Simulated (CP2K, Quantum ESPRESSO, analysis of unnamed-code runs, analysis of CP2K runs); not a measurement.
# Where O_N puts its levels in AlN (P6_3mc) (CP2K)

Question: at which Fermi levels does O_N in AlN (P6_3mc) change its charge? Model: a cell of 96 host atoms with 1 N taken out and 1 O put in.

Method: CP2K Gaussian and plane waves DFT, PBEsol, SR-DZVP basis, GTH potentials; charged supercells in a uniform background, point-charge correction with alignment at far sites; energies and band edges count from a defect-free reference that was run again at each level, in CP2K 2026.2.

### Step 1. The structure

The cell holds 96 atoms: 48 Al, 47 N and 1 O. Its edges and angles: a = 9.386 Å, b = 10.838 Å, c = 10.034 Å, α = 90.0°, β = 90.0°, γ = 90.0°. It derives from AlN (space group P6_3mc). Nearest the centre at fractional (0.500, 0.584, 0.441): O54 at 0.00 Å, Al83 at 1.90 Å, Al51 at 1.90 Å, Al36 at 1.90 Å, Al50 at 1.91 Å, N55 at 3.08 Å, N87 at 3.08 Å, N95 at 3.08 Å.

Known beforehand: the electronic dielectric constant, (4.46, 4.46, 4.69), and the static one, (8.01, 8.01, 9.50), from a response run on this crystal (DFPT, PBEsol, Quantum ESPRESSO) at that run's own cell.

The cell's shortest repeat is 9.4 Å.

The lattice is that of the generated start and is not relaxed at this level, so the cell is under some stress. The defect cells started from host positions that belonged to a slightly different cell and were relaxed from there (far atoms can keep part of that offset, which is not corrected); the defect-free reference was therefore run again, with its atoms relaxed in this cell from the symmetric sites after random displacements of about 0.02 Å, and all energies, band edges, site potentials and the largest displacements by state count from it. The distances above are those of the first positions.

### Step 2. Band edges

Levels are counted from the valence top, which comes from the defect-free supercell, zone centre alone; the energy of the host comes from the defect-free supercell at the defects' own k-points, so that the host's part of the sampling error cancels.

The reference run again (same program, basis, grids and k-point as the defect cells; input and log not shown here) gives a total energy of -15791.851 eV, 0.347 eV below the mismatched cell, a highest filled level at 5.823 eV and a lowest empty one at 9.863 eV on its own zero.

The gap at this level is 4.04 eV.

Test of the sampling: at the zone centre alone the host's energy lies 17 meV an atom above its value on a dense mesh of the primitive cell, both taken in plane waves, close enough for the relaxations, while formation energies at this sampling may be off by a tenth of an eV or more.

### Step 3. Relaxing each charge state

Each state starts from the atoms near the defect displaced at random, so that no symmetry of the ideal site is imposed. An odd electron count needs spin polarisation, and the total moment is held fixed to keep the state apart from its neighbours in spin. Charge 0 is shown in full.

defect.inp

```
&GLOBAL
  PROJECT defect
  RUN_TYPE GEO_OPT
  PRINT_LEVEL LOW
&END GLOBAL
&FORCE_EVAL
  METHOD QS
  &DFT
    BASIS_SET_FILE_NAME BASIS_MOLOPT
    POTENTIAL_FILE_NAME GTH_POTENTIALS
    UKS T
    MULTIPLICITY 2
    &MGRID
      CUTOFF 500
      REL_CUTOFF 45
      NGRIDS 5
    &END MGRID
    &QS
      METHOD GPW
      EPS_DEFAULT 1.0E-10
      EXTRAPOLATION USE_PREV_P
    &END QS
    &SCF
      SCF_GUESS ATOMIC
      EPS_SCF 1.0E-5
      MAX_SCF 150
      ADDED_MOS 16 16
      CHOLESKY OFF
      EPS_EIGVAL 1.0E-7
      &DIAGONALIZATION ON
        ALGORITHM STANDARD
      &END DIAGONALIZATION
      &MIXING ON
        METHOD BROYDEN_MIXING
        ALPHA 0.2
        BETA 1.5
        NBUFFER 8
      &END MIXING
      &SMEAR ON
        METHOD FERMI_DIRAC
        ELECTRONIC_TEMPERATURE [K] 116.045
        FIXED_MAGNETIC_MOMENT 1
      &END SMEAR
    &END SCF
    &XC
      &XC_FUNCTIONAL
        &GGA_X_PBE_SOL
        &END GGA_X_PBE_SOL
        &GGA_C_PBE_SOL
        &END GGA_C_PBE_SOL
      &END XC_FUNCTIONAL
    &END XC
    &PRINT
      &KPOINTS ON
      &END KPOINTS
      &MULLIKEN ON
        &EACH
          QS_SCF 0
          GEO_OPT 0
          CELL_OPT 0
          MD 0
        &END EACH
        ADD_LAST NUMERIC
      &END MULLIKEN
      &MO ON
        ENERGIES T
        OCCUPATION_NUMBERS T
        &EACH
          QS_SCF 0
          GEO_OPT 0
          CELL_OPT 0
          MD 0
        &END EACH
        ADD_LAST NUMERIC
      &END MO
      &E_DENSITY_CUBE ON
        STRIDE 2 2 2
        &EACH
          QS_SCF 0
          GEO_OPT 0
          CELL_OPT 0
          MD 0
        &END EACH
        ADD_LAST NUMERIC
      &END E_DENSITY_CUBE
      &V_HARTREE_CUBE ON
        STRIDE 2 2 2
        &EACH
          QS_SCF 0
          GEO_OPT 0
          CELL_OPT 0
          MD 0
        &END EACH
        ADD_LAST NUMERIC
      &END V_HARTREE_CUBE
    &END PRINT
  &END DFT
  &SUBSYS
    &CELL
      A 9.3857643000 0.0000000000 0.0000000000
      B 0.0000000000 10.8377472000 0.0000000000
      C 0.0000000000 0.0000000000 10.0339100000
      PERIODIC XYZ
    &END CELL
    &COORD
      Al  -0.0129702813 3.6182654542 2.5190760437
      Al  1.5560497187 0.9203724542 2.5189570438
[... 1 atom line left out ...]
      Al  1.5594295588 4.5481828108 4.9727077415
[... 3 atom lines left out ...]
      N   1.5129421704 4.5252295426 1.9528483783
[... 7 atom lines left out ...]
      N   1.5862585773 4.4804482935 6.9472987916
[... 1 atom line left out ...]
      Al  1.5105292987 6.2958395920 2.5135998462
      Al  -0.0172482813 7.2169644542 5.0131580438
      Al  1.5529307187 9.9157714542 5.0140780438
[... 1 atom line left out ...]
      N   1.5784664279 6.3422344334 4.3892085604
[... 3 atom lines left out ...]
      Al  1.5606253343 6.3618479919 7.5335348758
[... 6 atom lines left out ...]
      Al  3.1158419958 3.6521360764 2.5543822091
[... 2 atom lines left out ...]
      Al  4.6659067938 4.4981361117 4.9802017513
      N   3.1231450175 3.6751135333 4.4402508551
[... 2 atom lines left out ...]
      N   4.7252116091 4.5148649590 1.8916747368
      Al  3.0969858831 3.6076619963 7.5472322368
[... 2 atom lines left out ...]
      Al  4.6976517188 4.5195414542 10.0077280438
[... 3 atom lines left out ...]
      N   4.7171207919 4.5374843709 6.9628023660
      Al  3.1565502758 9.0256500322 2.5556064974
      Al  4.7239212673 6.3422669201 2.4821418131
      Al  3.1620203267 7.1914833356 5.0307855674
      Al  4.7427306297 9.9246253797 5.0044179495
      N   3.1652985979 9.0309286878 4.4570651490
      O   4.6995749608 6.3320461213 4.3784045530
      N   3.0941143763 7.1729373055 1.9312750458
      N   4.7382384612 9.8847277772 1.9312236507
      Al  3.0742154876 9.0289956887 7.5098430750
      Al  4.6603302010 6.3509870056 7.5301182672
      Al  3.1246827188 7.2168094542 10.0081310438
[... 3 atom lines left out ...]
      N   3.1650479894 7.2298193909 6.9007826724
      N   4.7332043708 9.8831341787 6.9115861314
      Al  6.3029385256 3.6482299542 2.5403389406
[... 2 atom lines left out ...]
      Al  7.8294310145 4.4688159240 5.0191987495
      N   6.2237207962 3.6524314275 4.4398685806
[... 2 atom lines left out ...]
      N   7.8657709916 4.4961016978 1.9759488045
      Al  6.2693894989 3.6555099630 7.5458306302
[... 6 atom lines left out ...]
      N   7.8401044410 4.4692443430 6.8974684368
      Al  6.2485149115 9.0299136117 2.4722910793
      Al  7.8806482160 6.3300904868 2.5399356729
      Al  6.2475050224 7.2619989798 5.0282874610
      Al  7.8361747188 9.9165994542 5.0129580438
      N   6.2273065262 8.9966824383 4.4483881076
      N   7.8628666920 6.3480055867 4.4657580736
      N   6.2231859270 7.2284544682 1.9510231300
[... 1 atom line left out ...]
      Al  6.2314282848 9.0301346923 7.4732282810
      Al  7.8855740468 6.3142539699 7.5069239199
      Al  6.2667117187 7.2189104542 10.0078590438
[... 3 atom lines left out ...]
      N   6.2162640704 7.2274280494 6.9200789505
      N   7.8361617188 9.9107394542 6.9248210438
    &END COORD
    &KIND Al
      BASIS_SET DZVP-MOLOPT-SR-GTH-q3
      POTENTIAL GTH-PBE-q3
    &END KIND
    &KIND N
      BASIS_SET DZVP-MOLOPT-SR-GTH-q5
      POTENTIAL GTH-PBE-q5
    &END KIND
    &KIND O
      BASIS_SET DZVP-MOLOPT-SR-GTH-q6
      POTENTIAL GTH-PBE-q6
    &END KIND
    &PRINT
      &ATOMIC_COORDINATES ON
      &END ATOMIC_COORDINATES
      &CELL ON
      &END CELL
    &END PRINT
  &END SUBSYS
  &PRINT
    &FORCES ON
    &END FORCES
  &END PRINT
&END FORCE_EVAL
&MOTION
  &GEO_OPT
    OPTIMIZER BFGS
    MAX_ITER 80
    MAX_FORCE [eV*angstrom^-1] 0.04
    RMS_FORCE [eV*angstrom^-1] 0.04
    MAX_DR 5.0E-2
    RMS_DR 3.0E-2
  &END GEO_OPT
  &PRINT
    &TRAJECTORY ON
    &END TRAJECTORY
    &CELL ON
    &END CELL
    &FORCES ON
    &END FORCES
    &RESTART OFF
    &END RESTART
    &RESTART_HISTORY OFF
    &END RESTART_HISTORY
  &END PRINT
&END MOTION
```

Run with:

```
OMP_NUM_THREADS=1 cp2k.psmp -i defect.inp -o defect.out
```

Numbers of over 12 decimals in the logs are rounded to 6 here.

What it wrote:

```text
CP2K| version string:                                       CP2K version 2026.2
 CP2K| Input file name                                                defect.inp

[...]
GLOBAL| Basis set file name                                        BASIS_MOLOPT
 GLOBAL| Potential file name                                      GTH_POTENTIALS
[...]
GLOBAL| Project name                                                     defect
 GLOBAL| Run type                                                        GEO_OPT
[...]
GLOBAL| Total number of message passing processes                             1
 GLOBAL| Number of threads for this process                                    1
[...]
CELL| Volume [angstrom^3]:                                          1020.654751
 CELL| Vector a [angstrom]:       9.386     0.000     0.000   |a| =     9.385764
 CELL| Vector b [angstrom]:       0.000    10.838     0.000   |b| =    10.837747
 CELL| Vector c [angstrom]:       0.000     0.000    10.034   |c| =    10.033910
 CELL| Angle (b,c), alpha [degree]:                                    90.000000
 CELL| Angle (a,c), beta  [degree]:                                    90.000000
 CELL| Angle (a,b), gamma [degree]:                                    90.000000
 CELL| Numerically orthorhombic:                                             YES
 CELL| Periodicity                                                           XYZ

[...]
TOTAL NUMBERS AND MAXIMUM NUMBERS

  Total number of            - Atomic kinds:                                   3
                             - Atoms:                                         96
[...]
MO| Sum:                                                             193.000000
 MO| E(Fermi):            0.382198 a.u.         10.400134 eV
 MO| Band gap:            0.039162 a.u.          1.065651 eV

 MO| BETA EIGENVALUES AND OCCUPATION NUMBERS
 MO|
 MO|  Index      Eigenvalue [a.u.]        Eigenvalue [eV]             Occupation
 [... lower levels ...]
[...]
MO|    207               0.424715              11.557085               0.000000
 MO|    208               0.430666              11.719009               0.000000
 MO| Sum:                                                             192.000000
 MO| E(Fermi):            0.345268 a.u.          9.395229 eV
 MO| Band gap:            0.142931 a.u.          3.889337 eV

  Integrated spin density:                                          1.0000000000
  Integrated absolute spin density:                                 1.0428392457

 The sum of alpha and beta density is written in Cube    file format to the file:

 defect-ELECTRON_DENSITY-1_5.cube

 The spin density is written in Cube    file format to the file:

 defect-SPIN_DENSITY-1_5.cube

 !-----------------------------------------------------------------------------!
                     Mulliken Population Analysis

 #  Atom  Element  Kind  Atomic population (alpha,beta) Net charge  Spin moment
       1     Al       1         1.143659     1.116118     0.740224     0.027541
       2     Al       1         1.141799     1.115372     0.742828     0.026427
       3     Al       1         1.144110     1.115251     0.740639     0.028859
[...]
95     N        2         2.862436     2.878504    -0.740941    -0.016068
      96     N        2         2.867261     2.877734    -0.744995    -0.010472
 # Total charge and spin      193.000000   192.000000    -0.000000     1.000000

 !-----------------------------------------------------------------------------!

 ENERGY| Total FORCE_EVAL ( QS ) energy [hartree]           -586.346957
[key lines of the parts left out:]
Fermi energy:                                                 0.363733
Total energy (extrapolated to T->0):                       -586.346957
```

The job ended after 56 min (1 thread of Arm Neoverse V2, shared host; peak memory 3.1 GiB).

The trajectory file begins after the first move, so step 0 below is not the start; the moves count from the displaced start. The last entry is the final structure solved once more.

Step by step:

| step | energy less that of the first step (eV) |
| --- | --- |
| 0 | 0.0000 |
| 1 | -0.4053 |
| 2 | -0.4501 |
| 3 | -0.4643 |
| 4 | -0.4671 |
| 5 | -0.4590 |

The atoms that moved most (Å):

| atom | dx | dy | dz | length |
| --- | --- | --- | --- | --- |
| Al51 | -0.076 | 0.064 | -0.002 | 0.099 |
| N72 | -0.041 | 0.017 | -0.061 | 0.076 |
| N86 | -0.048 | -0.024 | -0.049 | 0.073 |
| N56 | -0.044 | 0.051 | -0.015 | 0.069 |
| Al50 | -0.030 | -0.017 | -0.060 | 0.069 |
| Al82 | -0.053 | -0.011 | -0.042 | 0.069 |
| N64 | -0.040 | 0.051 | 0.018 | 0.067 |
| Al33 | 0.008 | -0.042 | -0.053 | 0.067 |

Neighbours of O54 at the end:

| atom | distance (Å) |
| --- | --- |
| Al51 | 1.954 |
| Al83 | 1.962 |
| Al50 | 1.973 |
| Al36 | 1.980 |
| N55 | 3.054 |
| N87 | 3.055 |
| N40 | 3.071 |
| N63 | 3.094 |
| N95 | 3.095 |
| N53 | 3.108 |
| N48 | 3.110 |
| N85 | 3.111 |
| N22 | 3.116 |
| N86 | 3.122 |
| N69 | 3.132 |
| N37 | 3.132 |

Energies on the run's own zero. States near gap, by row:

| spin | k | band | energy (eV) | filled by count |
| --- | --- | --- | --- | --- |
| up | 0 | 189 | 5.402 | 1 |
| up | 0 | 190 | 5.592 | 1 |
| up | 0 | 191 | 5.607 | 1 |
| up | 0 | 192 | 5.814 | 1 |
| up | 0 | 193 | 9.653 | 1 |
| up | 0 | 194 | 10.72 | 0 |
| up | 0 | 195 | 10.83 | 0 |
| up | 0 | 196 | 10.83 | 0 |
| up | 0 | 197 | 10.94 | 0 |
| down | 0 | 188 | 5.404 | 1 |
| down | 0 | 189 | 5.413 | 1 |
| down | 0 | 190 | 5.604 | 1 |
| down | 0 | 191 | 5.618 | 1 |
| down | 0 | 192 | 5.825 | 1 |
| down | 0 | 193 | 9.714 | 0 |
| down | 0 | 194 | 10.78 | 0 |
| down | 0 | 195 | 10.88 | 0 |
| down | 0 | 196 | 10.88 | 0 |

The states that were run, at the zone centre alone, on 1 thread of Arm Neoverse V2, shared host:

| charge | moment (μB) | outcome | structures computed | largest displacement of a host atom from its site (Å) | lowest empty less highest filled level (eV) | time |
| --- | --- | --- | --- | --- | --- | --- |
| +1 | 0 | converged | 6 | 0.09 | 3.87 | 18 min |
| 0 | 1 | converged | 6 | 0.08 | 0.06 | 56 min |

Against the host's sites the lattice moves most at charge +1 (0.09 Å); the smallest move among the states is 0.08 Å.

### Step 4. Corrections and levels

A charged cell interacts with its images and the background. The point-charge term, screened by the static dielectric constant, takes that out, and the potential far from the defect is aligned with the host's. Chemical potentials: Al (fcc), N (N2 molecule) and O (O2 molecule), run alike.

By state, in eV; the first energy still holds the atoms taken out or put in:

| charge | moment (μB) | energy over the host, electrons at the valence top | point-charge term | potential shift at far sites | its spread | correction |
| --- | --- | --- | --- | --- | --- | --- |
| 0 | 1 | -163.462 | 0.000 | - | - | 0.000 |
| +1 | 0 | -167.322 | 0.237 | -0.012 | 0.018 | 0.225 |

Potentials at atomic sites for charge +1, some of the atoms; distances and the model charge refer to the site on which the defect was built:

| atom | distance from that site (Å) | potential less the host's (eV) | point-charge model (eV) |
| --- | --- | --- | --- |
| Al51 | 1.959 | -0.536 | -0.389 |
| N40 | 3.083 | -0.167 | -0.121 |
| Al68 | 3.671 | -0.015 | -0.027 |
| N80 | 4.396 | 0.029 | 0.026 |
| N8 | 4.407 | 0.016 | 0.026 |
| Al35 | 4.822 | 0.033 | 0.065 |
| N23 | 5.397 | 0.004 | 0.040 |
| Al17 | 5.749 | 0.086 | 0.075 |
| Al25 | 6.237 | 0.102 | 0.091 |
| Al43 | 6.522 | 0.118 | 0.111 |
| N46 | 7.380 | 0.105 | 0.112 |

Over the charge states the far sites scatter by a standard deviation of up to 0.02 eV about the model once its mean shift is taken off, which is the uncertainty of the alignment.

Limit set by the element alone; other compounds of these elements are not counted. Chemical potentials from the elements' reference states: Al 0.00 eV, N -2.99 eV, O 0.00 eV. Formation energies (Al-rich), with the Fermi level at the valence top and at the conduction bottom (gap 4.04 eV):

| charge | at valence top (eV) | at conduction bottom (eV) | correction included (eV) |
| --- | --- | --- | --- |
| +1 | -6.84 | -2.80 | 0.22 |
| 0 | -3.21 | -3.21 | 0.00 |

Fermi level (eV), lowest formation energy (eV) and a bar from the least value:
```
     0.00      -6.84 
     0.37      -6.48 ###
     0.73      -6.11 ######
     1.10      -5.74 #########
     1.47      -5.37 ############
     1.83      -5.01 ###############
     2.21      -4.64 ##################
     2.57      -4.27 #####################
     2.94      -3.90 ########################
     3.31      -3.54 ###########################
     3.67      -3.21 ##############################
     4.04      -3.21 ##############################
```

Limit set by the element alone; other compounds of these elements are not counted. Chemical potentials from the elements' reference states: N 0.00 eV, Al -2.99 eV, O 0.00 eV. Formation energy by charge state (N-rich; gap 4.04 eV):

| charge | at valence top (eV) | at conduction bottom (eV) | correction included (eV) |
| --- | --- | --- | --- |
| +1 | -3.85 | 0.19 | 0.22 |
| 0 | -0.21 | -0.21 | 0.00 |

Fermi level (eV), lowest formation energy (eV) and a bar from the least value:
```
     0.00      -3.85 
     0.37      -3.48 ###
     0.73      -3.12 ######
     1.10      -2.75 #########
     1.47      -2.38 ############
     1.83      -2.01 ###############
     2.21      -1.64 ##################
     2.57      -1.28 #####################
     2.94      -0.91 ########################
     3.31      -0.54 ###########################
     3.67      -0.21 ##############################
     4.04      -0.21 ##############################
```

So at this level: (+1/0) at 3.64 eV (3.86 without the correction), in a gap of 4.04 eV. Before or after the correction (+1/0) lies near a band edge or past it: the carrier may then sit in a band, where the correction doesn't apply, so this need not be the level of a bound state. At charge 0, 39 % of the majority spin lies within 4 Å of the centre, against 29 % for an even spread, which points to a carrier spread as in a band; the levels next to it are then no levels of a bound state. At the zone centre alone a defect band is sampled at one point, which in cells of this size can move these levels by tenths of an eV or more.

Charge transition levels, in eV, zero at the valence-band top of the host:

|  | conduction bottom | valence top |
| --- | --- | --- |
| O_N | 4.04 | 0.00 |

|  | level | energy (eV) |
| --- | --- | --- |
| O_N | (+1/0) | 3.64 |

### Step 5. What came out

| Quantity | Value |
| --- | --- |
| gap of the host (CP2K, PBEsol) | 4.04 eV |
| level (plus 1/0), CP2K, PBEsol, SR-DZVP, Γ | 3.64 eV above the valence top, near a band edge before or after the correction |

At the level trusted most (CP2K, PBEsol, SR-DZVP, Γ) the charge changes at 3.64 eV (+1/0) above the valence top, in a gap of 4.04 eV. Without the point-charge correction (+1/0) would lie near a band edge or past it, so the depth rests on a correction that holds for a bound carrier alone. At charge 0, 39 % of the majority spin on the atoms lies within 4 Å of the centre, against 29 % for an even spread over the atoms of the kind that holds most of it, so that carrier is spread as in a band, and the levels next to it are no levels of a bound state. Of the charges placed (0 and +1), the lowest changes at 3.64 eV (+1/0) above the valence top, in a gap of 4.04 eV. Runs with CP2K Gaussian and plane waves DFT, HSE06, UZH-DZVP basis, GTH potentials, ADMM dz (one or more hit the time limit) were made too; they are left aside, since no levels on a mended reference were formed for them. Only the charges 0 and +1 were placed; others may be stable too. Compounds of O with the host's elements are not counted; they lower the chemical potential of the dopant and raise these formation energies. Keep in mind: sampling at the zone centre alone can move energies of charged and open-shell states by tenths of an eV or more in cells of this size; PBEsol makes the gap too small and tends to spread out bound carriers; where a gas molecule sets a chemical potential or the host's formation energy, its binding is uncorrected.

[Logs are printed without paths, hosts, clocks, repeated set-up lines and the standing remarks that a program may print on its own settings, such as how far it seeks lower states.]

[Hosts, paths, dates, database ids (printed as entryN), source tags and the programs' standing remarks are cut or masked in the printed files.]

[For some hosts the program warned that the k-mesh of the response run may be too coarse for force constants and the static dielectric constant; such warnings are not shown here.]

[Charge tables in the logs are Mulliken or Hirshfeld populations, whose sizes and signs can differ; where basis functions stand at a vacancy, SIESTA counts their charge against the missing atom's valence.]

[In relaxation paths of CP2K, step 0 can be the structure after the first move, since the trajectory file begins there, and the last row can be the final structure solved once more.]

[This study's Quantum ESPRESSO runs used version 7.5.]
